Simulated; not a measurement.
# Charge state +2 of Al_K in KCl (Fm-3m), part 2 of 2

Wanted: the geometry of Al_K at charge +2 in KCl (Fm-3m), and the states that it brings. We take a cell of 64 host atoms with 1 K taken out and 1 Al put in.

Plane-wave PAW DFT, PBE; relaxation and single points of a defect supercell at fixed charge in a uniform background.

So far: Set-up; Geometry, PBE.

### 3. Levels and charges at this geometry

Level of this step: plane-wave PAW DFT, PBE; single point of a charged defect supercell on the structure relaxed with PBE; PAW set soft_1.

This run also reports how far each state near the gap is spread.

Input file qp2.point/input.yaml:

```yaml
crystal:
  checkpoint: "../qp2.relax_smeared.run"
  host: checkpoint
total_charge: 2
basis:
  ecutwfc: 420
  xc_grid: 2
hamiltonian:
  xc: pbe
  pseudopotentials: { kind: paw, paw: { folder: soft_1 } }
kpoints:
  mp_grid: { grid: [1, 1, 1] }
scf:
  occupations: { method: fermi_dirac, width: 0.01 }
  max_iter: 100
output:
  forces: true
  eigenvalues: true
  charged_corrections:
    epsilon: 2.28
    static_epsilon: 5.57
    defect_position: [0.5, 0.5, 0.5]
  eigenstates: { localisation: true }
  populations: true
  band_densities: [{ bands: [v1, v1] }, { bands: [c1, c1] }]
  write_density: true
  write_potential: true
  volumetric_format: npy
  elf: true
checkpoint:
  read: "../qp2.relax_smeared.run"
  write: "../qp2.point.run"
  compress: false
  write_wavefunctions: false
  write_every: 100000
```

On the command line:

```bash
dft run input.yaml --threads 4 --pin off --max-ram 7536MiB --backend cpu --events-out ev --progress --plain --runs-dir out
```

Numbers of over 12 decimals in the logs are rounded to 6 here.

Log:

```text
[...]
crystal.checkpoint: the structure is that of <dir>, a `relax` run, at its step 8: its result, under pbe at a charge of 2 e; 64 atoms read, 0 with a starting moment; crystal.structure_sha256 for this input is
[...]
Crystal: 64 atoms, lattice volume = 2076.157 Å³
Basis set: ecut = 420 eV, 40651 PW (Γ), exchange–correlation on 180×180×180 points (8 copies of the dense FFT grid, shifted against one another)
Bands: 316, of which v1, the nominal top of the filled ones, is band 252 counted from 1 (251 counted from 0)
Symmetry: 1 space group operations
[...]
k-points: 1
[...]
SCF iter   1: F=—  HF=-82883.219974 eV  |F-HF|=—  |Δ(HF+E_count)|=         —  Δρ=6.29e-7  dr2=1.12e-8  ethr=7.03e-12  ⟨swp⟩=4.0  Hψ=775  notcnv=0
[...]
SCF iter   2: F=-82883.219974 eV  HF=-82883.219974 eV  |F-HF|=2.81e-9  |Δ(HF+E_count)|=   2.90e-9  Δρ=2.80e-7  dr2=2.59e-9  ethr=2.23e-12  ⟨swp⟩=7.0  Hψ=1610  notcnv=0
SCF 1 converged in 2 iterations: F = -82883.219974 eV  dr2 = 2.59e-9
[...]
SCF converged after 2 iterations
Free energy (F): -82883.219974 eV
[...]
Internal energy: -82883.219974 eV  (E = F + TS)
E sigma→0 (E₀):  -82883.219974 eV
Fermi energy:    2.886792 eV
[...]
--- Forces (eV/Å), atoms counted from 1 ---
  atom   1  K      0.00008102    -0.00011848    -0.00012542
  atom   2  K      0.00018953     0.00113345     0.00088200
  [... 24 atoms left out ...]
  atom  27  K     -0.00420853    -0.00001388     0.00331100
  [... 3 atoms left out ...]
  atom  31  Cl     0.00142967    -0.00023101     0.00170209
  [... 10 atoms left out ...]
  atom  42  K      0.00005372    -0.00404443     0.00346390
  [... 3 atoms left out ...]
  atom  46  Cl    -0.00048812     0.00040390     0.00187212
  [... 6 atoms left out ...]
  atom  53  Cl    -0.00003288    -0.00061202    -0.00113568
  [... 3 atoms left out ...]
  atom  57  Al     0.00048547     0.00093428    -0.00244045
  atom  58  K     -0.00066956     0.00420263     0.00346121
  [... 2 atoms left out ...]
  atom  61  Cl    -0.00075028     0.00050008    -0.00123483
  atom  62  Cl     0.00016597     0.00011857     0.00180087
  atom  63  Cl     0.00041984    -0.00031748     0.00214174
  [... 1 atom left out ...]
  max |Σ_I F_I| component: 1.39e-5 eV/Å
--- Charged-cell corrections in eV (Makov–Payne, q = +2.000 e, ε = 2.280 of the electrons, 5.570 with the ions) ---
[...]
E_corr1          = +2.809302  (monopole, q²α_M/2εL)
  F Makov-Payne    = n/a  (the rows are of the electrons' constant alone; dft place-levels tells what screens the charge)
[...]
--- Band table (eV) ---
[...]
--- Löwdin populations: 64 sites ---
  site symbol       q [e]
     0      K      8.2177
     1      K      8.2201
  [... 24 atoms left out ...]
    26      K      8.2173
  [... 3 atoms left out ...]
    30     Cl      7.4572
  [... 10 atoms left out ...]
    41      K      8.2173
  [... 3 atoms left out ...]
    45     Cl      7.4572
  [... 6 atoms left out ...]
    52     Cl      7.4580
  [... 3 atoms left out ...]
    56     Al      2.2215
    57      K      8.2173
  [... 2 atoms left out ...]
    60     Cl      7.4568
    61     Cl      7.4575
    62     Cl      7.4576
  [... 1 atom left out ...]
  spilling = 0.003472 (of n_electrons = 504.000000)
--- Band densities, each state counted as filled ---
  window                                       electrons  max residual (eV)  cut levels
  bands: [v1, v1]                               2.000000             1.6e-9           1
  bands: [c1, c1]                               2.000000             2.9e-5           0
```

The job ended after 14 s (4 threads of Arm Neoverse V1, shared host; peak memory 2.1 GiB).

From eigenstates.tsv, first k-point; energies on the run's zero. The participation number counts the atoms that a state is spread over, of 64; bands count from 0.

```
spin  band  energy (eV)  occupation  participation  largest share on  share
both   246        0.566        2.00           17.2              Cl39   0.09
both   247        0.566        2.00           17.1              Cl39   0.09
both   248        0.566        2.00           17.0               Cl6   0.09
both   249        0.669        2.00           15.2               Cl7   0.13
both   250        0.670        2.00           16.7               Cl6   0.10
both   251        0.670        2.00           16.7               Cl5   0.10
both   252        5.093        0.00           17.5              Al57   0.18
both   253        6.021        0.00           25.6              Al57   0.15
both   254        6.658        0.00           20.3               K49   0.15
both   255        6.658        0.00           20.3               K41   0.17
both   256        6.953        0.00           35.9               K49   0.06
```

Under PBE at the zone centre alone, the highest filled state is spread over 17 of 64 atoms, and the lowest empty one, 4.42 eV above it, is spread over 17 of 64 atoms.

Löwdin populations of the atoms near the centre, and their excess over far atoms of the same element, which can also hold differences between inequivalent host sites (the log counts sites from 0):

```
atom  distance from the centre (Å)  electrons  excess
Al57                          0.01      2.222       -
Cl61                          2.38      7.457  -0.257
Cl31                          2.39      7.457  -0.257
Cl46                          2.39      7.457  -0.257
Cl62                          2.39      7.457  -0.257
Cl63                          2.39      7.458  -0.257
Cl53                          2.39      7.458  -0.256
 K27                          4.54      8.217  -0.002
```

Smooth density of the highest filled band in the ac plane at fractional y = 0.500, through the centre, with atoms of K and Cl and Al within 0.45 Å of it.

Ten steps, logarithmic in the rise over the least value, from '0' (0.00 × 1e-3 Å⁻³) to '9' (4.61 × 1e-3 Å⁻³), each cell a mean:
```
210024789799742011110136898898631002
000012466666531000000024566665420000
221000122332210000000001233322100012
654200000000000000000000000000001345
986410000000000000000000000000012579
987421001100000011111000000100013579
987421000000001243343200000000013579
986421000000001344354200000000013578
654210000000000233333100000000001345
111000000112110011110001221000000111
100000001244421000000013443100000001
210000001233431000000124433200000001
210000001344431000000124443200000002
000000000234320000000012332100000000
332100000011100012221000110000000123
765310000000001244343200000000012457
987421000000001344354200000000013579
886421000000000233332100000000013578
997420000000000001110000000100013589
875310000000000000000000000000002468
443100011111100000000000111110000234
110001234444320000000012344443210001
000013577777631000000024677776421000
320025799799752012120136898898631003
```
Columns run along a (12.8 Å), rows up along c (12.8 Å). Atoms in or near the plane, at fractional coordinates: K at (0.00, 0.00), K at (0.25, 0.25), Cl at (0.00, 0.26), Cl at (0.26, 0.00), K at (0.00, 0.50), K at (0.25, 0.75), Cl at (0.00, 0.74), Cl at (0.31, 0.50), K at (0.50, 0.00), K at (0.75, 0.25), Cl at (0.50, 0.31), Cl at (0.74, 0.00), Al at (0.50, 0.50), K at (0.75, 0.75) and more.

Smooth density of the lowest empty band in the ac plane at fractional y = 0.500, through the centre, with atoms of K and Cl and Al within 0.45 Å of it.

Ten steps, logarithmic in the rise over the least value, from '0' (0.00 × 1e-2 Å⁻³) to '9' (4.99 × 1e-2 Å⁻³), each cell a mean:
```
100111000243001123331110133100111001
001111100010123344443321001000111100
111111110112234455555433211011111111
111111100123344556665543321100111111
000011001012344566666544320110011000
110011013311234467765433102320010011
431012101320011135742111013201221024
320123331000001478786300000123322012
001234443200000367775100001234433210
012344554302202567776401211445544320
413455666526744899999726743566555412
523566667767865999999838857776665424
523556667647865999999838855766665424
213455555415634799998615632555554421
012344444200101345543200101344444320
001233333100001478886200001233332100
430022221110000366665200001112221013
331011102330122346753221013310110023
000011013201334567765443211320010000
000111000013344566665544321000011100
111111111122344556665543321111111111
111111100001233455554432110001111111
000111100121012222222221012100111100
210011000243100045552000244100111001
```
Columns run along a (12.8 Å), rows up along c (12.8 Å). Atoms in or near the plane, at fractional coordinates: K at (0.00, 0.00), K at (0.25, 0.25), Cl at (0.00, 0.26), Cl at (0.26, 0.00), K at (0.00, 0.50), K at (0.25, 0.75), Cl at (0.00, 0.74), Cl at (0.31, 0.50), K at (0.50, 0.00), K at (0.75, 0.25), Cl at (0.50, 0.31), Cl at (0.74, 0.00), Al at (0.50, 0.50), K at (0.75, 0.75) and more.

Electrostatic potential energy in the ac plane at fractional y = 0.500, through the centre, with atoms of K and Cl and Al within 0.45 Å of it. With pseudopotentials it is smooth inside the atoms' cores, unlike the true potential.

Ten even steps from '0' (-41 eV) to '9' (7 eV), each cell a mean:
```
016899951015999740026899831137999740
678999997679999986678999987789999986
999999999999999999999999999999999999
999999998899999999999999998899999999
579999863357999999999999864347999986
016999720005899998789999730004899831
016999740026899851027999841015899831
579999986678999830015999987678999986
999999999999999963248999999999999999
899999999999999988889999999999999998
357999999854579866667996446999999864
005899999400038758976871001799999720
015899999510158757866872002799999740
678999999976799976678998668999999986
999999999999999987789999999999999999
999999998899999841026999999899999999
248999864458999830015999874357999963
015999720015899963248999730004899830
137999730016899999999999840015899951
789999976578999999999999986568999998
999999999999999999999999999999999999
899999999999999998889999999999999999
357999985458999863347999964469999864
005899941014899720005899720027999730
```
Columns run along a (12.8 Å; values clipped at the 3rd and 97th percentile), rows up along c (12.8 Å). Atoms in or near the plane, at fractional coordinates: K at (0.00, 0.00), K at (0.25, 0.25), Cl at (0.00, 0.26), Cl at (0.26, 0.00), K at (0.00, 0.50), K at (0.25, 0.75), Cl at (0.00, 0.74), Cl at (0.31, 0.50), K at (0.50, 0.00), K at (0.75, 0.25), Cl at (0.50, 0.31), Cl at (0.74, 0.00), Al at (0.50, 0.50), K at (0.75, 0.75) and more.

From the caveats of place-levels on the PBE run of this state at the zone centre alone, each cut to its opening words:

- charge +2: it parts from the run at its places by a charge that spreads by about 3.3 Å along one vector (2.2 Å or more is wide), by its potential at epsilon 2.28, taken [...]
- charge +2: its only k-point is the zone centre, where a defect's energies can be off by tenths of an eV or more

### 4. Results

* charge: +2
* total moment: none, the run has no spin polarisation
* energy gained in the first finished relaxation of this state as set up: 5.86 eV, from the randomly displaced start
* largest displacement from the ideal sites: 0.80 Å
* neighbours of Al57: Cl 2.39, Cl 2.39, Cl 2.39, Cl 2.39, Cl 2.39, Cl 2.39 Å
* move of Al57 off its site: 0.00 Å
* highest filled state at the first k-point: spread over 17 of 64 atoms
* lowest empty state at the first k-point: 4.42 eV above it, spread over 17 of 64 atoms

In words: At charge +2 the cell relaxes by 5.86 eV from its start (a figure that depends in part on that start) in its first finished relaxation; after the last one (PBE) atoms stand up to 0.80 Å from the ideal sites; at the first k-point the highest filled state is spread over 17 of 64 atoms and the lowest empty one lies 4.42 eV above it. place-levels (PBE) holds charge +2 at 0 μB. The energy fell by 5.860 eV from the randomly displaced start; against the sites as typed, Cl61 ends farthest off, by 0.80 Å, once the mean shift is taken out. Against a neutral run at the same places, place-levels reads the difference in charge as wide (3.31 Å where it is widest against the cell, wide from 2.21 Å); the carrier so read can be that of either run. Keep in mind: sampling at the zone centre alone can move energies of charged and open-shell states by tenths of an eV or more in cells of this size; PBE makes the gap too small and tends to spread out bound carriers.

[Logs are printed without paths, hosts, clocks, repeated set-up lines and the standing remarks that a program may print on its own settings, such as how far it seeks lower states.]

[Hosts, paths, dates, database ids (printed as entryN), source tags and the programs' standing remarks are cut or masked in the printed files.]

[A defect's name tells the site on which it was built; relaxed atoms can leave that site.]

[For some hosts the program warned that the k-mesh of the response run may be too coarse for force constants and the static dielectric constant; such warnings are not shown here.]
